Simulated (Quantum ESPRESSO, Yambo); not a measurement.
FeS2 (Marcasite), treated twice.

The structure is orthorhombic, space group Pnnm (No. 58). Conventional cell: a = 4.445 Å, b = 5.425 Å, c = 3.386 Å, α = 90.00°, β = 90.00°, γ = 90.00°. Fe has 6 S at 2.23 to 2.24 Å nearest. Nearest to S lie 3 Fe at 2.23 to 2.24 Å and 1 S at 2.29 Å. Farther neighbours and most contacts between anions are not listed.

```xyz
6
Lattice="4.4446 0.0000 0.0000 0.0000 5.4246 0.0000 0.0000 0.0000 3.3864" Properties=species:S:1:pos:R:3 pbc="T T T"
Fe    0.0000    0.0000    0.0000
Fe    2.2223    2.7123    1.6932
S     0.9191    2.0334    0.0000
S     3.5255    3.3912    0.0000
S     3.1414    0.6789    1.6932
S     1.3032    4.7457    1.6932
```

Geometry: measured (diffraction); atoms relaxed with PBE. The runs that relaxed it are not among those shown.

The first (Yambo, G0W0 on PBE, norm-conserving files, 4×2×4 mesh, 166 bands, screening to 136.1 eV, Godby-Needs plasmon pole) moved the gap on the mesh from 0.82 eV to 0.30 eV.

Q: What gap does the second give (Yambo, one-shot Hartree-Fock on PBE, norm-conserving files, 4×2×4 mesh, 166 bands, static)?

6.95 eV, that is +6.65 eV from the first. Without screening, exchange opens the gap far too much.

The 4×2×4 mesh is coarse for this cell, which bears on the long-range parts of exchange and screening.

The runs have no spin polarisation. For a closed low-spin shell that is the natural state; where a d or f shell is open it is a constraint, and the gap is then not the crystal's own.

Wall times in the study that this comes from, which may hold more runs than are used here (FeS2, 6 atoms, cutoff 82 Ry), on shared hosts:

| program | run | level | k-mesh | bands | screening cutoff | frequencies | hardware | wall time |
| --- | --- | --- | --- | --- | --- | --- | --- | --- |
| Quantum ESPRESSO's pw.x | SCF | PBE | 6×4×6 | – | – | – | 4 MPI ranks of Arm Neoverse V1 | 79 s |
| Quantum ESPRESSO's pw.x | states at fixed density | PBE | 4×2×4 | 368 | – | – | 4 MPI ranks of Arm Neoverse V1 | 3.4 min |

Each time is that of one step. Some steps read the files of earlier runs, which need not all be listed here.

[Paths, hosts, dates, memory and timing lines, banners, echoed tables and standing remarks are left out of the program output.]

[Logs are printed without paths, hosts, clocks, repeated set-up lines and the standing remarks that a program may print on its own settings, such as how far it seeks lower states.]

[Runs of the session that timed out or met a known fault of the program may be left out.]

[Hosts, paths, dates, database ids (printed as entryN), source tags and the programs' standing remarks are cut or masked in the printed files.]

[This study's Quantum ESPRESSO runs used version 7.5.]
